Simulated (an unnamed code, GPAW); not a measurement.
# Dielectric function and optical constants of BaCd2N2 (model structure)

Aim: the dielectric function of BaCd2N2 (model structure), and the optical constants that follow from it. The cell was made here by substitution or stacking, whether or not such a phase is known. It was built so: All Mg replaced by Cd and P replaced by N in the P-3m1 structure of BaMg2P2. The cell is first relaxed with the unnamed code.

Calculated with GPAW 26.7.0; DFT, LDA, plane-wave PAW (GPAW data sets), scalar-relativistic, RPA, optical limit.

Report form: the programs' logs are mostly left out.

### 1. Starting point

The structure is trigonal, space group P-3m1 (No. 164). Conventional cell: a = 4.009 Å, b = 4.009 Å, c = 6.990 Å, α = 90.00°, β = 90.00°, γ = 120.00°. Ba has 6 N at 3.03 Å nearest. Cd has 4 N at 2.40 to 2.42 Å nearest. N has 4 Cd at 2.40 to 2.42 Å and 3 Ba at 3.03 Å nearest. All Mg replaced by Cd and P replaced by N in the P-3m1 structure of BaMg2P2. Farther neighbours and most contacts between anions are not listed.

### 2. Relaxation

The structure was built or cut out here, so it is relaxed before any spectrum is computed.

This step: DFT, LDA, plane-wave PAW, default files, scalar-relativistic, relaxation (unnamed code).

The input, input.yaml:

```yaml
crystal:
  lattice:
    - [4.00883108, 0.0, 0.0]
    - [-2.00441554, 3.47174956, 0.0]
    - [0.0, 0.0, 6.9895194]
  atoms:
    - { symbol: Ba, position: [0.0, 0.0, 0.0] }
    - { symbol: Cd, position: [0.33333333, 0.66666667, 0.62186273] }
    - { symbol: Cd, position: [0.66666667, 0.33333333, 0.37813727] }
    - { symbol: "N", position: [0.33333333, 0.66666667, 0.27875147] }
    - { symbol: "N", position: [0.66666667, 0.33333333, 0.72124853] }
kpoints:
  mp_grid: { grid: [7, 7, 3] }
scf:
  occupations: { method: fermi_dirac, width: 0.05 }
hamiltonian:
  xc: lda
output:
  forces: true
  stress: true
relax:
  f_tol: 0.02
  max_steps: 50
  cell: {}
```

The run is started by

```bash
$ dft run input.yaml --threads 1 --pin off --max-ram 4096MiB --backend cpu --events-out ev --progress --plain --runs-dir out
```

Run time: 28 s. Hardware: 1 thread of Arm Neoverse V2, shared host; peak memory 0.38 GiB.

Relaxation path:

```
step  energy less that of the first step (eV)  largest force component (eV/Å)  pressure (GPa)  volume (Å³)
   1                                   0.0000                          0.4078           -9.51        97.28
   2                                  -0.5163                          0.3722           -1.76        86.24
   3                                  -0.5543                          0.1220            1.05        83.49
   4                                  -0.5610                          0.0287            0.20        84.09
   5                                  -0.5619                          0.0182            0.08        84.17
   6                                  -0.5618                          0.0010            0.00        84.23
  7*                                  -0.5492                          0.0022           -0.22        84.23
   8                                  -0.5497                          0.0009            0.00        84.05
  9*                                  -0.5494                          0.0009            0.00        84.05
```

Relaxation steps marked * repeat the geometry before them on a plane-wave basis chosen anew for their cell, so energy and pressure can jump there.

The run keeps the 12 symmetry operations that it works with, so distortions that break them were not tested.

| conventional cell, symmetrised | before | after | change |
| --- | --- | --- | --- |
| a (Å) | 4.009 | 3.802 | -5.2 % |
| b (Å) | 4.009 | 3.802 | -5.2 % |
| c (Å) | 6.990 | 6.713 | -4.0 % |
| volume (Å³/atom) | 19.46 | 16.81 | -13.6 % |

The atoms that moved most (Å, as changes of fractional coordinates times the final cell):

```
atom     dx     dy      dz  length
  N5  0.000  0.000   0.113   0.113
  N4  0.000  0.000  -0.113   0.113
 Cd2  0.000  0.000   0.087   0.087
 Cd3  0.000  0.000  -0.087   0.087
```

The relaxed structure:

```
Ba Cd N
1.0
     3.80233    0.00000    0.00000
    -1.90116    3.29291    0.00000
     0.00000    0.00000    6.71307
Ba Cd N
1 2 2
Cartesian
  0.0000 0.0000 0.0000
  0.0000 2.1953 4.2614
  1.9012 1.0976 2.4517
  0.0000 2.1953 1.7585
  1.9012 1.0976 4.9546
```

The relaxation ends with a largest force component of 9.0e-4 eV/Å and a pressure of 0.00 GPa.

### 3. Ground state

The self-consistent density comes first; it also tells whether there is a gap, which decides the occupations and the need for a Drude term.

This step: DFT, LDA, plane-wave PAW (GPAW data sets), scalar-relativistic, ground state (GPAW 26.7.0).

The input, gs.py:

```python
from ase import Atoms
from ase.dft.bandgap import bandgap
from gpaw import GPAW, PW, FermiDirac

atoms = Atoms(['Ba', 'Cd', 'Cd', 'N', 'N'],
              cell=[[3.80232776, 0.00000000, 0.00000000],
                    [-1.90116388, 3.29291244, 0.00000000],
                    [0.00000000, 0.00000000, 6.71307330]],
              scaled_positions=[[0.00000000, 0.00000000, 1.00000000],
                                [0.33333333, 0.66666667, 0.63478835],
                                [0.66666667, 0.33333333, 0.36521165],
                                [0.33333333, 0.66666667, 0.26194770],
                                [0.66666667, 0.33333333, 0.73805230]],
              pbc=[True, True, True])
atoms.calc = GPAW(mode=PW(450), xc='LDA', kpts={'size': (7, 7, 4), 'gamma': True},
                  occupations=FermiDirac(0.05), maxiter=150, txt='gs.txt')
print('energy (eV)', atoms.get_potential_energy())
print('Fermi level (eV)', atoms.calc.get_fermi_level())
print('valence electrons', atoms.calc.get_number_of_electrons())
print('gap (eV)', bandgap(atoms.calc, output=None)[0])
print('direct gap (eV)', bandgap(atoms.calc, direct=True, output=None)[0])
atoms.calc.write('gs.gpw')
```

The run is started by

```bash
$ OMP_NUM_THREADS=1 python gs.py
```

This step gave:

| Item | Value |
| --- | --- |
| energy | -21.85 eV |
| Fermi energy | 8.256 eV |
| electrons | 44 |

There are states at the Fermi level within the smearing, so the occupations stay smeared and the carriers get a Drude term.

### 4. Bands for the response

At the fixed density, many empty bands are solved on the mesh of the response, since the spectrum sums over them.

This step: DFT, LDA, plane-wave PAW (GPAW data sets), scalar-relativistic, bands at fixed density (GPAW 26.7.0).

The input, nscf.py:

```python
from ase.dft.bandgap import bandgap
from gpaw import GPAW, FermiDirac

calc = GPAW('gs.gpw').fixed_density(kpts={'size': (12, 12, 6), 'gamma': True}, nbands=57, convergence={'bands': 51},
                                    occupations=FermiDirac(0.05), txt='nscf.txt')
print('gap (eV)', bandgap(calc, output=None)[0])
print('direct gap (eV)', bandgap(calc, direct=True, output=None)[0])
print('top band over the Fermi level (eV)', min(calc.get_eigenvalues(kpt=k)[50] for k in range(len(calc.get_ibz_k_points()))) - calc.get_fermi_level())
calc.write('full.gpw', mode='all')
```

The run is started by

```bash
$ OMP_NUM_THREADS=1 python nscf.py
```

### 5. Dielectric function, RPA

Transitions between filled and empty bands, summed over the zone, give the optical response, so mesh, band count and broadening shape it.

The induced potential is part of this response.

This step: DFT, LDA, plane-wave PAW (GPAW data sets), scalar-relativistic, RPA, optical limit (GPAW 26.7.0).

The input, df.py:

```python
from gpaw.response.df import DielectricFunction

df = DielectricFunction('full.gpw', frequencies={'type': 'nonlinear', 'domega0': 0.03, 'omega2': 8},
                        ecut=50,
                        eta=0.1,
                        nbands=51,
                        rate=0.05,
                        txt='df.txt')
for direction in ['x', 'z']:
    df.get_dielectric_function(xc='RPA', direction=direction, filename=f'df_{direction}.csv')
```

The run is started by

```bash
$ OMP_NUM_THREADS=1 python df.py
```

The Im ε has structure finer than the step of the table below, so its rows give means over 0.5 eV, whole bins alone (the curve runs from 0.305 to 21.6 eV). Peaks (eV: height): E ∥ x 0.52: 6.42, 1.88: 5.48, 3.26: 9.32, 3.68: 9.65, 6.07: 5.98; E ∥ z 2.55: 12, 3.14: 10.4, 7.67: 7.47.

Sum at mesh points, not converged in k. Im ε against photon energy; means over each step:

| photon energy (eV) | E ∥ x | E ∥ z |
| --- | --- | --- |
| 1.0 | 3.81 | 3.88 |
| 1.5 | 4.67 | 3.60 |
| 2.0 | 4.77 | 5.18 |
| 2.5 | 6.38 | 10.0 |
| 3.0 | 8.14 | 9.26 |
| 3.5 | 8.80 | 7.51 |
| 4.0 | 7.37 | 6.91 |
| 4.5 | 6.37 | 5.50 |
| 5.0 | 5.22 | 4.58 |
| 5.5 | 4.50 | 4.28 |
| 6.0 | 5.91 | 4.26 |
| 6.5 | 5.70 | 4.25 |
| 7.0 | 5.25 | 5.04 |
| 7.5 | 4.90 | 6.61 |
| 8.0 | 4.08 | 6.76 |
| 8.5 | 3.65 | 4.20 |
| 9.0 | 3.17 | 3.13 |
| 9.5 | 2.69 | 3.11 |
| 10.0 | 2.58 | 2.85 |
| 10.5 | 2.14 | 2.61 |
| 11.0 | 1.89 | 2.05 |
| 11.5 | 1.98 | 1.92 |
| 12.0 | 1.76 | 1.51 |
| 12.5 | 1.44 | 1.32 |
| 13.0 | 1.35 | 1.54 |
| 13.5 | 1.46 | 1.66 |
| 14.0 | 1.49 | 1.56 |
| 14.5 | 1.46 | 1.33 |
| 15.0 | 1.28 | 1.26 |
| 15.5 | 1.13 | 1.11 |
| 16.0 | 1.13 | 1.03 |
| 16.5 | 0.999 | 0.961 |
| 17.0 | 0.870 | 0.861 |
| 17.5 | 0.904 | 0.851 |
| 18.0 | 0.924 | 0.872 |
| 18.5 | 0.967 | 1.01 |
| 19.0 | 1.00 | 1.01 |
| 19.5 | 1.04 | 1.01 |
| 20.0 | 1.08 | 0.947 |
| 20.5 | 1.13 | 0.934 |
| 21.0 | 1.05 | 0.905 |

Values under 1 per cm are given as 1; sum at mesh points, not converged in k. Table of absorption coefficient by photon energy:

```
photon energy (eV)  E ∥ x (1/cm)  E ∥ z (1/cm)
                 1         51029         60818
                 2         1.6e5         1.5e5
                 3         4.1e5         4.8e5
                 4         6.6e5         5.8e5
                 5         7.3e5         6.3e5
                 6         8.7e5         6.9e5
                 7         1.1e6         8.5e5
                 8         1.2e6         1.6e6
                 9         1.2e6         1.3e6
                10         1.3e6         1.4e6
                11         1.1e6         1.3e6
                12         1.2e6         1.2e6
                13         9.8e5         1.1e6
                14         1.1e6         1.3e6
                15         1.1e6         1.2e6
                16         1.2e6         1.1e6
                17         8.9e5         9.6e5
                18         9.3e5         9.0e5
                19         1.0e6         1.1e6
                20         1.2e6         1.1e6
                21         1.3e6         1.2e6
```

The Im ε, E ∥ x has structure finer than the step of the table below, so its rows give means over 1 eV, whole bins alone (the curve runs from 0.305 to 21.6 eV). Peaks (eV: height): without local fields 0.5: 6.45, 1.9: 5.60, 3.3: 9.79, 3.7: 10.0, 5.9: 6.88; with local fields 0.5: 6.42, 1.9: 5.48, 3.3: 9.32, 3.7: 9.65, 6.1: 5.98.

Sum at mesh points, not converged in k. Im ε, E ∥ x against photon energy; means over each step:

```csv
photon energy (eV),without local fields,with local fields
1,4.64,4.59
2,5.13,4.98
3,8.41,7.92
4,7.80,7.63
5,5.50,5.21
6,6.32,5.58
7,5.67,5.29
8,4.43,4.16
9,3.46,3.17
10,2.71,2.49
11,2.06,1.92
12,1.87,1.77
13,1.68,1.38
14,2.23,1.49
15,1.68,1.29
16,1.57,1.10
17,1.29,0.904
18,1.34,0.930
19,1.41,0.994
20,1.27,1.09
21,0.827,1.06
```

The reflectivity at normal incidence has structure finer than the step of the table below, so its rows give means over 0.5 eV, whole bins alone (the curve runs from 0.305 to 21.6 eV). Peaks (eV: height): E ∥ x 0.49: 34.1, 1.28: 30.4, 3.72: 36.2, 7.73: 31.7, 11.79: 23.1, 14.87: 17.0; E ∥ z 0.72: 33.5, 2.55: 39.6, 3.14: 37.2, 8.15: 41.7, 10.81: 31.8, 11.87: 29.0, 14.31: 19.5.

Sum at mesh points, not converged in k. Table of reflectivity at normal incidence by photon energy; means over each step:

```
photon energy (eV)  E ∥ x (%)  E ∥ z (%)
               1.0       28.2       30.2
               1.5       29.0       29.4
               2.0       28.5       32.6
               2.5       31.2       37.3
               3.0       33.1       34.9
               3.5       33.9       31.7
               4.0       31.9       30.3
               4.5       29.3       27.3
               5.0       26.5       23.4
               5.5       22.1       21.5
               6.0       27.6       21.4
               6.5       29.0       21.0
               7.0       29.1       24.0
               7.5       30.7       29.9
               8.0       29.3       38.7
               8.5       29.5       38.5
               9.0       27.8       31.4
               9.5       26.8       27.1
              10.0       25.9       29.0
              10.5       24.9       28.6
              11.0       20.9       28.9
              11.5       19.2       24.6
              12.0       22.1       25.6
              12.5       18.4       16.6
              13.0       14.4       14.4
              13.5       13.2       16.7
              14.0       14.0       18.5
              14.5       15.3       17.4
              15.0       15.4       17.1
              15.5       13.5       15.6
              16.0       13.1       14.3
              16.5       12.3       12.5
              17.0       8.73       10.5
              17.5       7.95       8.35
              18.0       6.99       6.96
              18.5       7.30       7.79
              19.0       7.28       8.79
              19.5       7.56       9.01
              20.0       8.42       9.42
              20.5       9.62       9.07
              21.0       10.8       9.29
```

The loss function −Im 1/ε at q → 0 has structure finer than the step of the table below, so its rows give means over 0.5 eV, whole bins alone (the curve runs from 0.305 to 21.6 eV). Peaks (eV: height): E ∥ x 12.92: 0.755, 16.75: 1.11; E ∥ z 12.34: 0.773, 17.07: 1.07.

Sum at mesh points, not converged in k. Table of loss function −Im 1/ε at q → 0 by energy loss; means over each step:

| energy loss (eV) | E ∥ x | E ∥ z |
| --- | --- | --- |
| 1.0 | 0.0371 | 0.0297 |
| 1.5 | 0.0431 | 0.0299 |
| 2.0 | 0.0475 | 0.0316 |
| 2.5 | 0.0519 | 0.0546 |
| 3.0 | 0.0639 | 0.0783 |
| 3.5 | 0.0856 | 0.115 |
| 4.0 | 0.124 | 0.124 |
| 4.5 | 0.140 | 0.166 |
| 5.0 | 0.177 | 0.186 |
| 5.5 | 0.163 | 0.179 |
| 6.0 | 0.144 | 0.182 |
| 6.5 | 0.168 | 0.159 |
| 7.0 | 0.187 | 0.148 |
| 7.5 | 0.204 | 0.132 |
| 8.0 | 0.245 | 0.144 |
| 8.5 | 0.271 | 0.213 |
| 9.0 | 0.310 | 0.300 |
| 9.5 | 0.364 | 0.318 |
| 10.0 | 0.380 | 0.337 |
| 10.5 | 0.457 | 0.364 |
| 11.0 | 0.527 | 0.448 |
| 11.5 | 0.504 | 0.503 |
| 12.0 | 0.562 | 0.623 |
| 12.5 | 0.692 | 0.750 |
| 13.0 | 0.723 | 0.628 |
| 13.5 | 0.652 | 0.596 |
| 14.0 | 0.648 | 0.641 |
| 14.5 | 0.673 | 0.749 |
| 15.0 | 0.772 | 0.794 |
| 15.5 | 0.859 | 0.896 |
| 16.0 | 0.855 | 0.954 |
| 16.5 | 0.955 | 0.995 |
| 17.0 | 0.954 | 1.04 |
| 17.5 | 0.877 | 0.955 |
| 18.0 | 0.797 | 0.845 |
| 18.5 | 0.779 | 0.769 |
| 19.0 | 0.743 | 0.822 |
| 19.5 | 0.733 | 0.831 |
| 20.0 | 0.748 | 0.910 |
| 20.5 | 0.756 | 0.908 |
| 21.0 | 0.866 | 0.947 |

At chosen wavelengths:

```csv
wavelength (nm),n x,k x,R (%) x,1/α x,n z,k z,R (%) z,1/α z
1550,3.09,0.795,28.8,155 nm,3.47,0.655,32.0,188 nm
1064,3.25,0.555,29.3,153 nm,3.23,0.563,29.1,150 nm
800,3.07,0.769,28.5,83 nm,3.24,0.520,29.0,122 nm
633,2.95,0.854,27.7,59 nm,3.41,0.744,31.8,68 nm
450,3.07,1.122,31.1,32 nm,2.77,1.521,33.0,24 nm
365,2.70,1.508,32.3,19 nm,2.32,1.652,32.5,18 nm
193,1.92,1.516,29.1,10 nm,2.00,0.954,19.2,16 nm
```

In reflection the computed colour is grey: x = 0.301, y = 0.328, luminous reflectivity 32 %.

### 6. Outcome

**Reading.** At this level (LDA, RPA) BaCd2N2 is a metal. The mesh is too coarse to trust the carriers' weight, the reflectivity or the colour to better than tens of per cent. The cell shrank by 13.6 % in volume. In reflection the computed colour is grey: x = 0.301, y = 0.328, luminous reflectivity 32 %. The carriers' damping of 0.05 eV is typed, not computed; it shapes the response at the lowest energies. Spin-orbit coupling is left out although heavy atoms are present. The curves end at 22 eV, about where the summed bands run out. In this version of GPAW the matrix elements of the optical limit are incomplete, which can lower ε − 1 by up to a tenth where first-row anions or d states rule, and shift it by more in d metals. GPAW's carrier term has the form −ωp²/(ω + i·rate)², which damps like twice the rate and fails at low energy, so the curves leave the lowest energies out. The sum runs over mesh points 0.16 Å⁻¹ apart with no interpolation, so peaks are partly noise of the mesh, and the Drude plasma energy, a sum over the Fermi surface, isn't converged.

[Machine, clock and banner lines and Python warnings are left out of the logs.]

[Logs are printed without paths, hosts, clocks, repeated set-up lines and the standing remarks that a program may print on its own settings, such as how far it seeks lower states.]

[Hosts, paths, dates, database ids (printed as entryN), source tags and the programs' standing remarks are cut or masked in the printed files.]
